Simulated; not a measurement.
# KF (Carobbiite): what the settings do to the optical spectrum, part 2 of 2

Settings are changed, step by step, from a base run on KF (Carobbiite).

DFT, PBE, plane-wave PAW, default files, scalar-relativistic, independent-particle optical response without local fields.

So far. Step 4 (Scissors of 0.3 eV): ε∞ goes from 2.11 to 2.08, the least direct gap goes from 6.18 to 6.48 eV, the onset goes from 6.18 to 6.48 eV and the main peak goes from 21.3 to 21.6 eV, at about the same cost. Step 5 (Bands for a narrow window): ε∞ stays at 2.11, the least direct gap stays at 6.18 eV and the onset stays at 6.18 eV, in 54 % of the base run's time. ε∞ holds because the program estimates the missing bands; the summed bands alone give 1.86 against 2.08.

## (6) Settings drawn wide (continued)

The Im ε has structure finer than the step of the table below, so its rows give means over 1 eV, whole bins alone (the curve runs from 0 to 25 eV). Peaks (eV: height): base run 10.4: 2.06, 11.8: 1.67, 13.6: 1.42, 15.1: 1.10, 18.8: 3.30, 21.3: 4.74, 22.9: 3.04; settings drawn wide 10.4: 2.06, 11.8: 1.67, 13.6: 1.42, 15.1: 1.10, 18.8: 3.30, 21.3: 4.74, 22.9: 3.04.

The runs together. Im ε against photon energy; means over each step:

```
photon energy (eV)  base run  settings drawn wide
                 5         0                    0
                 6    0.0622               0.0622
                 7     0.405                0.405
                 8     0.603                0.603
                 9      1.14                 1.14
                10      1.66                 1.66
                11     0.845                0.845
                12      1.16                 1.16
                13      1.03                 1.03
                14     0.740                0.740
                15     0.529                0.529
                16     0.671                0.671
                17     0.416                0.416
                18      1.19                 1.19
                19      2.63                 2.63
                20      1.18                 1.18
                21      2.65                 2.65
                22      2.26                 2.26
                23      2.68                 2.68
                24      1.55                 1.55
```

ε∞ stays at 2.11, the least direct gap stays at 6.18 eV, the onset stays at 6.18 eV and the main peak stays at 21.3 eV, at about the same cost.

## (7) Settings drawn wide

Contents of input.yaml:

```yaml
crystal:
  lattice:
    - [0.0, 2.67185, 2.67185]
    - [2.67185, 0.0, 2.67185]
    - [2.67185, 2.67185, 0.0]
  atoms:
    - { symbol: K, position: [0.0, 0.0, 0.0] }
    - { symbol: F, position: [0.5, 0.5, 0.5] }
kpoints:
  mp_grid: { grid: [7, 7, 7] }
scf:
  occupations: { method: fixed }
  algorithm: density_mixing
hamiltonian:
  xc: pbe
  pseudopotentials: { kind: paw_fr }
  dispersion: d3bj
output:
  optics:
    e_range: [0, 25]
    de: 0.05
    sigma: 0.1
    nscf_kmesh: { grid: [10, 10, 10] }
    bands: auto
magnetization:
  noncollinear: true
  spin_orbit: true
```

Command:

```
> dft run input.yaml --threads 2 --pin off --max-ram 5120MiB --backend cpu --events-out ev --progress --plain --runs-dir out
```

Numbers of over 12 decimals in the logs are rounded to 6 here.

The program printed:

```text
[...]
Crystal: 2 atoms, lattice volume = 38.148 Å³
Basis set: ecut = 420 eV, 725 PW (Γ)
Bands: 24, of which v1, the nominal top of the filled ones, is band 16 counted from 1 (15 counted from 0)
[...]
k-points: 20 of 343
[...]
SCF 1 converged in 10 iterations: F = -2349.139721 eV  dr2 = 9.64e-12
[...]
SCF converged after 10 iterations
Magnetization: |M| = 0.0000 μB,  M = (+0.0000, +0.0000, +0.0000) μB
[...]
Free energy (F): -2349.139721 eV
[...]
Fermi energy:    1.482562 eV
[...]
(head of the table of spectra)
# eps_inf(xx yy zz) = 2.105272 2.105272 2.105272
# eps_inf_bands = all
# eps_inf_summed_bands(xx yy zz) = 2.080165 2.080165 2.080165
# eps_inf_completed(xx yy zz) = 2.105272 2.105272 2.105272
# k_sum = mesh_cells
# eps2_relative_error = 0.0005
# eps_inf_relative_error = 0.0038
# f_sum_n_eff(xx yy zz) = 10.373332 10.373332 10.373332 of n_electrons = 16.000000
# f_sum_n_eff_momentum_only(xx yy zz) = 9.981227 9.981227 9.981227
# n_bands = 76
# n_bands_set_by = photon_energy
# valid_up_to_ev = 44.682092
# evaluated_top_ev = 78.500000
# all_electron_strengths = true
# band_completion = completed
# lanczos_steps = 6
# wanted_up_to_ev = 31.262776
# change_inside_cells = 0.0001 (estimated)
```

Run time: 52 s. Hardware: 2 threads of Intel Xeon Platinum 8488C (Sapphire Rapids), shared host; peak memory 1 GiB; 1.7 min of CPU time.

Numbers from this step:

- absorption onset, first axis (α over 10⁴ cm⁻¹, or the direct gap if that lies higher): 6.170 eV
- main peak of Im epsilon, first axis: 21.23 eV
- least direct gap on the mesh: 6.161 eV
- bands summed: 76
- spectra valid up to: 44.68 eV
- program's estimate of the k-sum error in Im epsilon: 0.05 %
- electrons in the f-sum: 10.37

The Im ε has structure finer than the step of the table below, so its rows give means over 0.5 eV, whole bins alone (the curve runs from 0 to 25 eV). Peaks (eV: height): base run 10.40: 2.06, 11.80: 1.67, 13.55: 1.42, 15.05: 1.10, 18.80: 3.30, 21.30: 4.74, 22.85: 3.04; settings drawn wide 10.40: 2.05, 11.80: 1.67, 13.55: 1.41, 15.05: 1.09, 18.75: 3.15, 21.25: 4.16, 22.85: 2.98.

The runs together. Im ε against photon energy; means over each step:

| photon energy (eV) | base run | settings drawn wide |
| --- | --- | --- |
| 5.5 | 0 | 0 |
| 6.0 | 0.0182 | 0.0190 |
| 6.5 | 0.267 | 0.266 |
| 7.0 | 0.412 | 0.412 |
| 7.5 | 0.494 | 0.494 |
| 8.0 | 0.564 | 0.564 |
| 8.5 | 0.871 | 0.871 |
| 9.0 | 1.14 | 1.14 |
| 9.5 | 1.38 | 1.38 |
| 10.0 | 1.61 | 1.61 |
| 10.5 | 1.68 | 1.67 |
| 11.0 | 0.502 | 0.505 |
| 11.5 | 1.22 | 1.22 |
| 12.0 | 1.25 | 1.25 |
| 12.5 | 0.793 | 0.794 |
| 13.0 | 1.01 | 1.01 |
| 13.5 | 1.20 | 1.20 |
| 14.0 | 0.737 | 0.738 |
| 14.5 | 0.237 | 0.239 |
| 15.0 | 0.733 | 0.731 |
| 15.5 | 0.573 | 0.578 |
| 16.0 | 0.756 | 0.754 |
| 16.5 | 0.437 | 0.437 |
| 17.0 | 0.411 | 0.411 |
| 17.5 | 0.469 | 0.480 |
| 18.0 | 1.12 | 1.14 |
| 18.5 | 2.49 | 2.48 |
| 19.0 | 2.63 | 2.62 |
| 19.5 | 2.14 | 2.08 |
| 20.0 | 0.975 | 1.03 |
| 20.5 | 0.911 | 0.950 |
| 21.0 | 2.81 | 2.83 |
| 21.5 | 3.03 | 2.97 |
| 22.0 | 2.27 | 2.27 |
| 22.5 | 2.42 | 2.45 |
| 23.0 | 2.82 | 2.78 |
| 23.5 | 2.38 | 2.32 |
| 24.0 | 1.36 | 1.44 |
| 24.5 | 1.17 | 1.14 |

ε∞ stays at 2.11, the least direct gap goes from 6.18 to 6.16 eV, the onset hardly moves (6.181 to 6.170 eV) and the main peak goes from 21.3 to 21.2 eV, at 6.5 times the base run's time.

## (8) Cost and result

Times are for 2 threads of Intel Xeon Platinum 8488C (Sapphire Rapids), shared host. The series side by side:

```csv
no.,run,"electronic dielectric constant ε∞, mean over x, y and z (by symmetry where fewer were run)",least direct gap on the mesh (eV),"absorption onset, first axis (α over 10⁴ cm⁻¹, or the direct gap if that lies higher) (eV)",time,memory (GiB)
1,spectrum,2.105,6.181,6.181,8.1 s,0.67
2,functional r2SCAN,2.009,6.830,6.830,12 s,0.78
3,scissors of 0.3 eV,2.083,6.481,6.481,7.7 s,0.67
4,bands for a narrow window,2.107,6.181,6.181,4.4 s,0.51
5,settings drawn wide,2.105,6.181,6.181,7.4 s,0.67
6,settings drawn wide,2.105,6.161,6.170,52 s,1.0
```

## (9) Results

| Item | Value |
| --- | --- |
| electronic dielectric constant ε∞, mean over x, y and z (by symmetry where fewer were run) (independent particles) | 2.11 |
| absorption onset, first axis (α over 10⁴ cm⁻¹, or the direct gap if that lies higher) | 6.18 eV |
| main peak of Im epsilon, first axis | 21.3 eV |

ε∞ moves most in “functional r2SCAN” (-5 %) and “scissors of 0.3 eV” (-1 %). It changes by under 1 % in “bands for a narrow window”, “settings drawn wide” and “settings drawn wide”. Absorption passes 10⁴ cm⁻¹ from the direct gap on, 6.18 eV, in the ultraviolet, so the visible is passed. Across the runs of step 8 the electronic dielectric constant ε∞, mean over x, y and z (by symmetry where fewer were run) runs from 2.01 (functional r2SCAN) to 2.11 (bands for a narrow window), while the wall time spans a factor of 12. Excitons and phonon-assisted transitions are missing, and so are local fields; PBE gaps are as a rule too small, which pulls the onset down and ε∞ up. In the base run ε includes the program's bounded estimate of what the bands above those summed add.

[Logs are printed without paths, hosts, clocks, repeated set-up lines and the standing remarks that a program may print on its own settings, such as how far it seeks lower states.]

[Hosts, paths, dates, database ids (printed as entryN), source tags and the programs' standing remarks are cut or masked in the printed files.]
